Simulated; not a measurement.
# Nb (Im-3m) as a conductor: channels at the Fermi level, part 2 of 3

Is Nb (Im-3m) a good ballistic conductor?

unnamed code; plane-wave DFT, r2SCAN, PAW files; ballistic transport by layer matching (Landauer), zero bias.

So far, lead conductance per cell (G₀): step 3 (current along the normal of (100)) 2.66.

## Step 4: Current along the normal of (110)

The cell is set up so that its first two vectors span the (110) plane. A perfect crystal passes every channel, so the count of right-moving states at the Fermi level is the result.

This run holds the same structure in another cell (a 3.328 → 2.882 Å, b 3.328 → 2.882 Å, c 3.328 → 4.706 Å, γ 90.0 → 109.5°).

Contents of input.yaml:

```yaml
crystal:
  lattice:
    - [2.8820459413, 0.0, 0.0]
    - [-0.9606819804, 2.7172189717, 0.0]
    - [0.0, 0.0, 4.7063613142]
  atoms:
    - { symbol: Nb, position: [0.0, 0.0, 0.0] }
    - { symbol: Nb, position: [0.5, 0.5, 0.5] }
hamiltonian:
  xc: r2scan
scf:
  occupations: { method: fermi_dirac, width: 0.1 }
kpoints:
  mp_grid: { grid: [14, 14, 9] }
output:
  transmission:
    leads: [[0, 0]]
    kmesh: [30, 30]
    e_range: [-0.27, 0.27]
    de: 0.036
```

Run with:

```console
> dft run input.yaml --threads 2 --pin off --max-ram 4096MiB --backend cpu --events-out ev --progress --plain --runs-dir out
```

Numbers of over 12 decimals in the logs are rounded to 6 here.

Log:

```text
[...]
Crystal: 2 atoms, lattice volume = 36.856 Å³
Basis set: ecut = 500 eV, 935 PW (Γ), exchange–correlation on 96×96×144 points (64 copies of the dense FFT grid, shifted against one another)
Bands: 17, of which v1, the nominal top of the filled ones, is band 13 counted from 1 (12 counted from 0)
Symmetry: 16 space group operations
[...]
k-points: 285 of 1764
[...]
SCF iter   1: F=—  HF=-9127.302222 eV  |F-HF|=—  |Δ(HF+E_count)|=         —  Δρ=1.02e-2  dr2=3.25e-2  dr2_τ=1.95e-2  ethr=1.77e-3  ⟨swp⟩=5.1  Hψ=22321  notcnv=0
[...]
SCF iter   6: F=-9127.296333 eV  HF=-9127.296333 eV  |F-HF|=8.11e-10  |Δ(HF+E_count)|=   5.91e-9  Δρ=2.39e-6  dr2=1.83e-9  dr2_τ=1.26e-10  ethr=2.32e-10  ⟨swp⟩=1.0  Hψ=14285  notcnv=0
SCF 1 converged in 6 iterations: F = -9127.296333 eV  dr2 = 1.83e-9
[...]
transmission: 175 of 1687 steps passed
transmission: 343 of 1687 steps passed
[...]
transmission: 1687 of 1687 steps passed
SCF converged after 6 iterations
Free energy (F): -9127.296333 eV
[...]
Internal energy: -9127.199853 eV  (E = F + TS)
E sigma→0 (E₀):  -9127.248093 eV
Entropy (-TS):   -0.096480 eV (-48.240 meV/atom)
Fermi energy:    17.283003 eV
[...]
--- Band table (eV; the first three rows and the last of 285) ---
  k-point 0: bands = [... 9 lower, 13.4633, 15.6245, 17.7142, 17.7145, 17.7147, 19.4081, 20.7604, 20.7605]
  k-point 1: bands = [... 9 lower, 13.4978, 15.6747, 17.6328, 17.6940, 17.8380, 19.0721, 20.6325, 20.7597]
  k-point 2: bands = [... 9 lower, 13.5680, 15.8226, 17.4069, 17.6100, 18.2033, 18.3385, 20.3570, 20.7089]
  k-point 284: bands = [... 9 lower, 14.4737, 15.0638, 15.8767, 17.6349, 18.6875, 19.0003, 19.3652, 23.2702]
--- Transmission ---
  basis      : 83 plane waves across, 7 finite elements along
  points     : 241, standing for a mesh of 30 x 30
[...]
crystal 0  : Nb2, at the sites [0, 0], period 4.7064 Å: whole cells are its period
[...]
filled         : 19.7 meV over the level at which it is neutral
    channels       : 1.796667e0 a spin
[...]
slowest decay  : 0.0242 /Å at (-0.3000, 0.0333)
```

It took 94 s on 2 threads of AMD EPYC 9R45, shared host; peak memory 0.56 GiB.

Numbers from this step:

| Quantity | Value |
| --- | --- |
| free energy | -9127.2963 eV |
| energy at zero smearing | -9127.2481 eV |
| Fermi energy | 17.28 eV |
| cell area | 7.831 Å² |
| ballistic conductance of the lead | 1.80e15 S/m² |
| estimated errors of the lead's conductance | 0, 4.1, 1.4 % (band edges, k-mesh, distance from neutral) |
| lead conductance per cell | 1.821 G₀ |

Per spin. The open channels, zone mean, lead by energy, zero at the Fermi level:

```tsv
energy (eV)	open channels, zone mean, lead
-0.270	2.16
-0.234	2.17
-0.198	2.15
-0.162	2.10
-0.126	2.06
-0.090	1.96
-0.054	1.87
-0.018	1.83
0.018	1.80
0.054	1.76
0.090	1.70
0.126	1.65
0.162	1.58
0.198	1.50
0.234	1.43
0.270	1.39
```

Open channels over k1 and k2. At -0.0180 eV from the Fermi level (the log's summary may quote the solved energy on the other side of it).

Ten even steps from '_' (0.00) to '@' (3.73), each cell a mean:
```
++++++++++++++::::----++++++++++++++++++**%%::::++++++++++++
++++++++++++++::::++__::++++++++++++++**%%%%::::--++++++++++
++++++++++++++::::++==__==++++++++++++%%%%%%::::::++++++++++
++++++++++++++::::==++..__--++++++++++%%%%**::::::::====++++
--------------::::::++++____::::::::--====::::::::::::::----
::::--------::::::--++++__......__..--------::::::----------
--------++++------**%%%%##%%%%%%**%%****++++::::==%%%%%%%%**
++++--__....++++++%%%%%%%%%%%%%%%%%%%%%%##++::::%%%%%%%%**++
++++++++++..______**@@%%%%%%%%%%%%%%%%%%%%++::::++++++++++++
++++++++++++::____%%%%%%%%%%%%%%%%%%%%%%%%**____++++++++++++
++++++++++++++____%%%%%%%%%%%%%%%%%%%%%%%%##____++++++++++++
++++++++++++++____**%%%%%%%%%%%%%%%%%%%%%%%%____--++++++++++
++++++++++++++....**%%%%%%%%%%%%%%%%%%%%@@**______::++++++++
++++++########::::++##%%%%%%%%%%%%%%%%%%%%##======__....++++
==**%%%%%%%%**::::++++####%%##%%%%%%%%%%%%##======++++....==
::==========::::::----------::------::****--::::::--------::
------::::::::::::::------____________++++::::::------------
++++++----::::::::==%%%%++++++++++::__--++--::::++++++++++++
++++++++++==::::::%%%%%%++++++++++++--__++++::::++++++++++++
++++++++++++--::::%%%%##++++++++++++++..__++::::++++++++++++
++++++++++++++::::%%**++++++++++++++++++::==::::++++++++++++
++++++++++++++::::==++++++++++++++++++++++::::::++++++++++++
```
Columns: k1 (b1) from -0.5 to 0.467; rows upwards: k2 (b2) from -0.5 to 0.467.

K parallel (0, 0); listed up to 1.5 Å⁻¹. Im kz of the slowest decaying states against energy, zero at the Fermi level:

```tsv
energy (eV)	decay 1 (Å⁻¹)	decay 2 (Å⁻¹)	decay 3 (Å⁻¹)	decay 4 (Å⁻¹)
-0.270	0.135	0.350	0.750	1.16
-0.234	0.120	0.341	0.739	1.15
-0.198	0.102	0.332	0.729	1.15
-0.162	0.0794	0.323	0.718	1.14
-0.126	0.0449	0.313	0.707	1.14
-0.090	0.303	0.696	1.14	-
-0.054	0.292	0.684	1.13	-
-0.018	0.281	0.672	1.13	-
0.018	0.270	0.659	1.13	-
0.054	0.258	0.646	1.12	-
0.090	0.245	0.632	1.12	-
0.126	0.232	0.618	1.11	-
0.162	0.218	0.602	1.11	-
0.198	0.203	0.585	1.11	-
0.234	0.187	0.568	1.10	-
0.270	0.169	0.548	1.10	-
```

The ballistic conductance of the lead is 1.8e15 S/m², 3.0 % under the 1.9e15 S/m² of the last finished run, within the error estimates, leads' steps apart, of 2.8 and 4.1 %.

## Step 5: Current along the normal of (111)

The cell is set up so that its first two vectors span the (111) plane. A perfect crystal passes every channel, so the count of right-moving states at the Fermi level is the result.

System of this step: Nb. The structure is cubic, space group Im-3m (No. 229). The conventional cell has a = 3.328 Å, b = 3.328 Å, c = 3.328 Å, α = 90.00°, β = 90.00°, γ = 90.00°. Nearest to Nb lie 8 Nb at 2.88 Å. built on the (1 1 1) plane.

Contents of input.yaml:

```yaml
crystal:
  lattice:
    - [4.7063613142, 0.0, 0.0]
    - [-2.3531806571, 4.0758284575, 0.0]
    - [0.0, 0.0, 2.8820459413]
  atoms:
    - { symbol: Nb, position: [0.0, 0.0, 0.0] }
    - { symbol: Nb, position: [0.3333333333, 0.6666666667, 0.3333333333] }
    - { symbol: Nb, position: [0.6666666667, 0.3333333333, 0.6666666667] }
hamiltonian:
  xc: r2scan
scf:
  occupations: { method: fermi_dirac, width: 0.1 }
kpoints:
  mp_grid: { grid: [10, 10, 14] }
output:
  transmission:
    leads: [[0, 0]]
    kmesh: [20, 20]
    e_range: [-0.27, 0.27]
    de: 0.036
```

Log:

```text
[...]
Crystal: 3 atoms, lattice volume = 55.284 Å³
Basis set: ecut = 500 eV, 1409 PW (Γ), exchange–correlation on 144×144×96 points (64 copies of the dense FFT grid, shifted against one another)
Bands: 24, of which v1, the nominal top of the filled ones, is band 20 counted from 1 (19 counted from 0)
Symmetry: 36 space group operations
[...]
k-points: 160 of 1400
[...]
SCF iter   1: F=—  HF=-13690.954538 eV  |F-HF|=—  |Δ(HF+E_count)|=         —  Δρ=1.02e-2  dr2=4.78e-2  dr2_τ=2.92e-2  ethr=1.77e-3  ⟨swp⟩=4.9  Hψ=15326  notcnv=0
[...]
SCF iter   6: F=-13690.946226 eV  HF=-13690.946226 eV  |F-HF|=1.33e-10  |Δ(HF+E_count)|=  2.36e-11  Δρ=6.96e-7  dr2=8.66e-11  dr2_τ=1.39e-11  ethr=7.85e-11  ⟨swp⟩=1.0  Hψ=11070  notcnv=0
SCF 1 converged in 6 iterations: F = -13690.946226 eV  dr2 = 8.66e-11
[...]
transmission: 30 of 264 steps passed
transmission: 54 of 264 steps passed
[...]
transmission: 264 of 264 steps passed
SCF converged after 6 iterations
Free energy (F): -13690.946226 eV
[...]
Internal energy: -13690.804972 eV  (E = F + TS)
E sigma→0 (E₀):  -13690.875599 eV
Entropy (-TS):   -0.141254 eV (-47.085 meV/atom)
Fermi energy:    17.282427 eV
[...]
--- Band table (eV; the first three rows and the last of 160) ---
  k-point 0: bands = [... 16 lower, 16.3441, 16.3441, 16.3441, 17.7150, 17.7152, 17.7152, 20.7606, 20.7606]
  k-point 1: bands = [... 16 lower, 16.0149, 16.4530, 16.4530, 17.6460, 17.6460, 17.8755, 20.6916, 20.6916]
  k-point 2: bands = [... 16 lower, 16.2400, 16.3800, 16.3800, 17.4303, 17.4303, 18.3580, 20.5613, 20.5613]
  k-point 159: bands = [... 16 lower, 16.5378, 16.5378, 17.0973, 17.0973, 17.2670, 19.0327, 19.4509, 19.4509]
--- Transmission ---
  basis      : 199 plane waves across, 6 finite elements along
  points     : 44, standing for a mesh of 20 x 20
[...]
crystal 0  : Nb3, at the sites [0, 0], period 2.8820 Å: whole cells are its period
[...]
filled         : 19.2 meV over the level at which it is neutral
    channels       : 4.372500e0 a spin
[...]
```

It took 4.5 min on 2 threads; peak memory 0.63 GiB; 5.6 min of CPU time.

This step gave:

| Item | Value |
| --- | --- |
| free energy | -13690.9462 eV |
| energy at zero smearing | -13690.8756 eV |
| cell area | 19.18 Å² |
| estimated errors of the lead's conductance | 0, 2.8, 1.5 % (band edges, k-mesh, distance from neutral) |
| lead conductance per cell | 4.462 G₀ |

Per spin. Open channels, zone mean, lead against energy, zero at the Fermi level:

```tsv
energy (eV)	open channels, zone mean, lead
-0.270	5.45
-0.234	5.33
-0.198	5.32
-0.162	5.09
-0.126	5.00
-0.090	4.82
-0.054	4.70
-0.018	4.49
0.018	4.37
0.054	4.31
0.090	4.16
0.126	4.01
0.162	3.89
0.198	3.68
0.234	3.52
0.270	3.44
```

Open channels over k1 and k2. At -0.0180 eV from the Fermi level (the log's summary may quote the solved energy on the other side of it).

Ten even steps from '_' (3.00) to '@' (8.00):
```
::::::::::====::::::::::::::::::::::::::
::::======::**::======::::::::**::**::::
::::========****========::::::**____**::
::::==========@@==========::::::::__::::
====::====================::====::****::
::==****========__========****==::::::::
::::::**@@====::____::====@@**::::::::::
::::========______________========::::::
::::==========____________==========::::
::::==========::__________::==========::
::::::==========____________==========::
::::::::========______________========::
::::::::::::**@@====::____::====@@**::::
::::::::::==****========__========****==
==::****::====::====================::==
::::::__::::::::==========@@==========::
::::**____**::::::========****========::
::::::**::**::::::::======::**::======::
::::::::::::::::::::::::::::====::::::::
::::::::::==::::::::::::::::::==::::::::
```
Columns: k1 (b1) from -0.5 to 0.45; rows upwards: k2 (b2) from -0.5 to 0.45.

K parallel (0, 0); listed up to 1.5 Å⁻¹. Im kz of the slowest decaying states against energy, zero at the Fermi level:

```tsv
energy (eV)	decay 1 (Å⁻¹)	decay 2 (Å⁻¹)	decay 3 (Å⁻¹)	decay 4 (Å⁻¹)
-0.270	0.250	0.327	0.352	1.01
-0.234	0.256	0.318	0.361	1.00
-0.198	0.262	0.309	0.370	0.994
-0.162	0.268	0.300	0.378	0.986
-0.126	0.274	0.291	0.386	0.978
-0.090	0.279	0.282	0.394	0.970
-0.054	0.272	0.285	0.401	0.962
-0.018	0.261	0.290	0.409	0.953
0.018	0.251	0.295	0.415	0.944
0.054	0.240	0.300	0.422	0.935
0.090	0.228	0.304	0.428	0.926
0.126	0.215	0.309	0.434	0.917
0.162	0.202	0.313	0.440	0.908
0.198	0.188	0.317	0.446	0.898
0.234	0.173	0.321	0.451	0.888
0.270	0.157	0.325	0.457	0.878
```

The ballistic conductance of the lead is 1.8e15 S/m², 0.028 % over the 1.8e15 S/m² of the last finished run, within the error estimates, leads' steps apart, of 4.1 and 2.8 %.

## Step 6: Current along the normal of (211)

The cell is set up so that its first two vectors span the (211) plane. A perfect crystal passes every channel, so the count of right-moving states at the Fermi level is the result.

System of this step: Nb. Symmetry: Im-3m, No. 229, cubic system. The conventional cell has a = 3.328 Å, b = 3.328 Å, c = 3.328 Å, α = 90.00°, β = 90.00°, γ = 90.00°. Nb has 8 Nb at 2.88 Å nearest. built on the (2 1 1) plane.

Contents of input.yaml:

```yaml
crystal:
  lattice:
    - [2.8820459413, 0.0, 0.0]
    - [0.0, 4.7063613142, 0.0]
    - [-0.9606819804, 0.0, 2.7172189717]
  atoms:
    - { symbol: Nb, position: [0.0, 0.0, 0.0] }
    - { symbol: Nb, position: [0.5, 0.5, 0.5] }
hamiltonian:
  xc: r2scan
scf:
  occupations: { method: fermi_dirac, width: 0.1 }
kpoints:
  mp_grid: { grid: [14, 9, 14] }
output:
  transmission:
    leads: [[0, 0]]
    kmesh: [30, 18]
    e_range: [-0.27, 0.27]
    de: 0.036
```

Log:

```text
[...]
Crystal: 2 atoms, lattice volume = 36.856 Å³
Basis set: ecut = 500 eV, 935 PW (Γ), exchange–correlation on 96×144×96 points (64 copies of the dense FFT grid, shifted against one another)
Bands: 17, of which v1, the nominal top of the filled ones, is band 13 counted from 1 (12 counted from 0)
Symmetry: 16 space group operations
[...]
k-points: 285 of 1764
[...]
SCF iter   1: F=—  HF=-9127.302268 eV  |F-HF|=—  |Δ(HF+E_count)|=         —  Δρ=1.02e-2  dr2=3.25e-2  dr2_τ=1.95e-2  ethr=1.77e-3  ⟨swp⟩=5.1  Hψ=22239  notcnv=0
[...]
SCF iter   6: F=-9127.296333 eV  HF=-9127.296333 eV  |F-HF|=4.97e-10  |Δ(HF+E_count)|=   7.70e-9  Δρ=2.04e-6  dr2=1.31e-9  dr2_τ=6.05e-11  ethr=2.33e-10  ⟨swp⟩=1.0  Hψ=13999  notcnv=0
SCF 1 converged in 6 iterations: F = -9127.296333 eV  dr2 = 1.31e-9
[...]
transmission: 64 of 640 steps passed
transmission: 128 of 640 steps passed
[...]
transmission: 640 of 640 steps passed
SCF converged after 6 iterations
Free energy (F): -9127.296333 eV
[...]
Internal energy: -9127.199853 eV  (E = F + TS)
E sigma→0 (E₀):  -9127.248093 eV
Entropy (-TS):   -0.096480 eV (-48.240 meV/atom)
Fermi energy:    17.283001 eV
[...]
--- Band table (eV; the first three rows and the last of 285) ---
  k-point 0: bands = [... 9 lower, 13.4633, 15.6244, 17.7142, 17.7145, 17.7147, 19.4081, 20.7604, 20.7605]
  k-point 1: bands = [... 9 lower, 13.6132, 15.6628, 17.6324, 17.6634, 17.8739, 18.9759, 20.6013, 20.6878]
  k-point 2: bands = [... 9 lower, 14.0262, 15.7521, 17.4004, 17.4905, 18.1621, 18.3508, 20.2485, 20.5740]
  k-point 284: bands = [... 9 lower, 14.4737, 15.0638, 15.8767, 17.6349, 18.6875, 19.0003, 19.3652, 23.2702]
--- Transmission ---
  basis      : 143 plane waves across, 4 finite elements along
  points     : 160, standing for a mesh of 30 x 18
[...]
crystal 0  : Nb2, at the sites [0, 0], period 2.7172 Å: whole cells are its period
[...]
filled         : 21.6 meV over the level at which it is neutral
    channels       : 3.090741e0 a spin
[...]
```

Wall time 2.4 min (2 threads); peak memory 0.57 GiB.

Numbers from this step:

- free energy: -9127.2963 eV
- energy at zero smearing: -9127.2481 eV
- cell area: 13.56 Å²
- estimated errors of the lead's conductance: 0, 3, 1.9 % (band edges, k-mesh, distance from neutral)
- lead conductance per cell: 3.148 G₀

Per spin. The open channels, zone mean, lead by energy, zero at the Fermi level:

```tsv
energy (eV)	open channels, zone mean, lead
-0.270	3.77
-0.234	3.84
-0.198	3.77
-0.162	3.70
-0.126	3.57
-0.090	3.45
-0.054	3.29
-0.018	3.17
0.018	3.09
0.054	3.02
0.090	2.93
0.126	2.88
0.162	2.80
0.198	2.61
0.234	2.52
0.270	2.44
```

Open channels over k1 and k2. At -0.0180 eV from the Fermi level (the log's summary may quote the solved energy on the other side of it).

Ten even steps from '0' (1.00) to '9' (5.00):
```
777777722577522222577522777777
555777722799757775799722777755
555557722779797779797722775555
775555222779999799997722255557
777775002597799999779520057777
777552000257779997775200025577
222222200975555555557900222222
222222200975555555557900222222
222222200955555555555900222222
222222200975555555557900222222
222222200975555555557900222222
777552000257779997775200025577
777775002597799999779520057777
775555222779999799997722255557
555557722779797779797722775555
555777722799757775799722777755
777777722577522222577522777777
777777722777222222277722777777
```
Columns: k1 (b1) from -0.5 to 0.467; rows upwards: k2 (b2) from -0.5 to 0.444.

K parallel (0, 0); listed up to 1.5 Å⁻¹. Table of Im kz of the slowest decaying states by energy, zero at the Fermi level:

```tsv
energy (eV)	decay 1 (Å⁻¹)	decay 2 (Å⁻¹)	decay 3 (Å⁻¹)	decay 4 (Å⁻¹)
-0.270	0.141	0.346	0.473	0.985
-0.234	0.158	0.337	0.474	0.979
-0.198	0.172	0.328	0.475	0.973
-0.162	0.185	0.318	0.476	0.967
-0.126	0.197	0.308	0.477	0.960
-0.090	0.208	0.298	0.478	0.954
-0.054	0.218	0.288	0.479	0.948
-0.018	0.227	0.277	0.480	0.941
0.018	0.236	0.266	0.480	0.935
0.054	0.244	0.254	0.481	0.928
0.090	0.241	0.252	0.481	0.921
0.126	0.228	0.259	0.481	0.915
0.162	0.214	0.266	0.482	0.908
0.198	0.200	0.272	0.482	0.901
0.234	0.184	0.278	0.482	0.893
0.270	0.166	0.284	0.482	0.886
```

The ballistic conductance of the lead is 1.8e15 S/m², 0.22 % under the 1.8e15 S/m² of the last finished run, within the error estimates, leads' steps apart, of 2.8 and 3 %.

(Part 2 of 3 ends here.)

[Logs are printed without paths, hosts, clocks, repeated set-up lines and the standing remarks that a program may print on its own settings, such as how far it seeks lower states.]

[Hosts, paths, dates, database ids (printed as entryN), source tags and the programs' standing remarks are cut or masked in the printed files.]
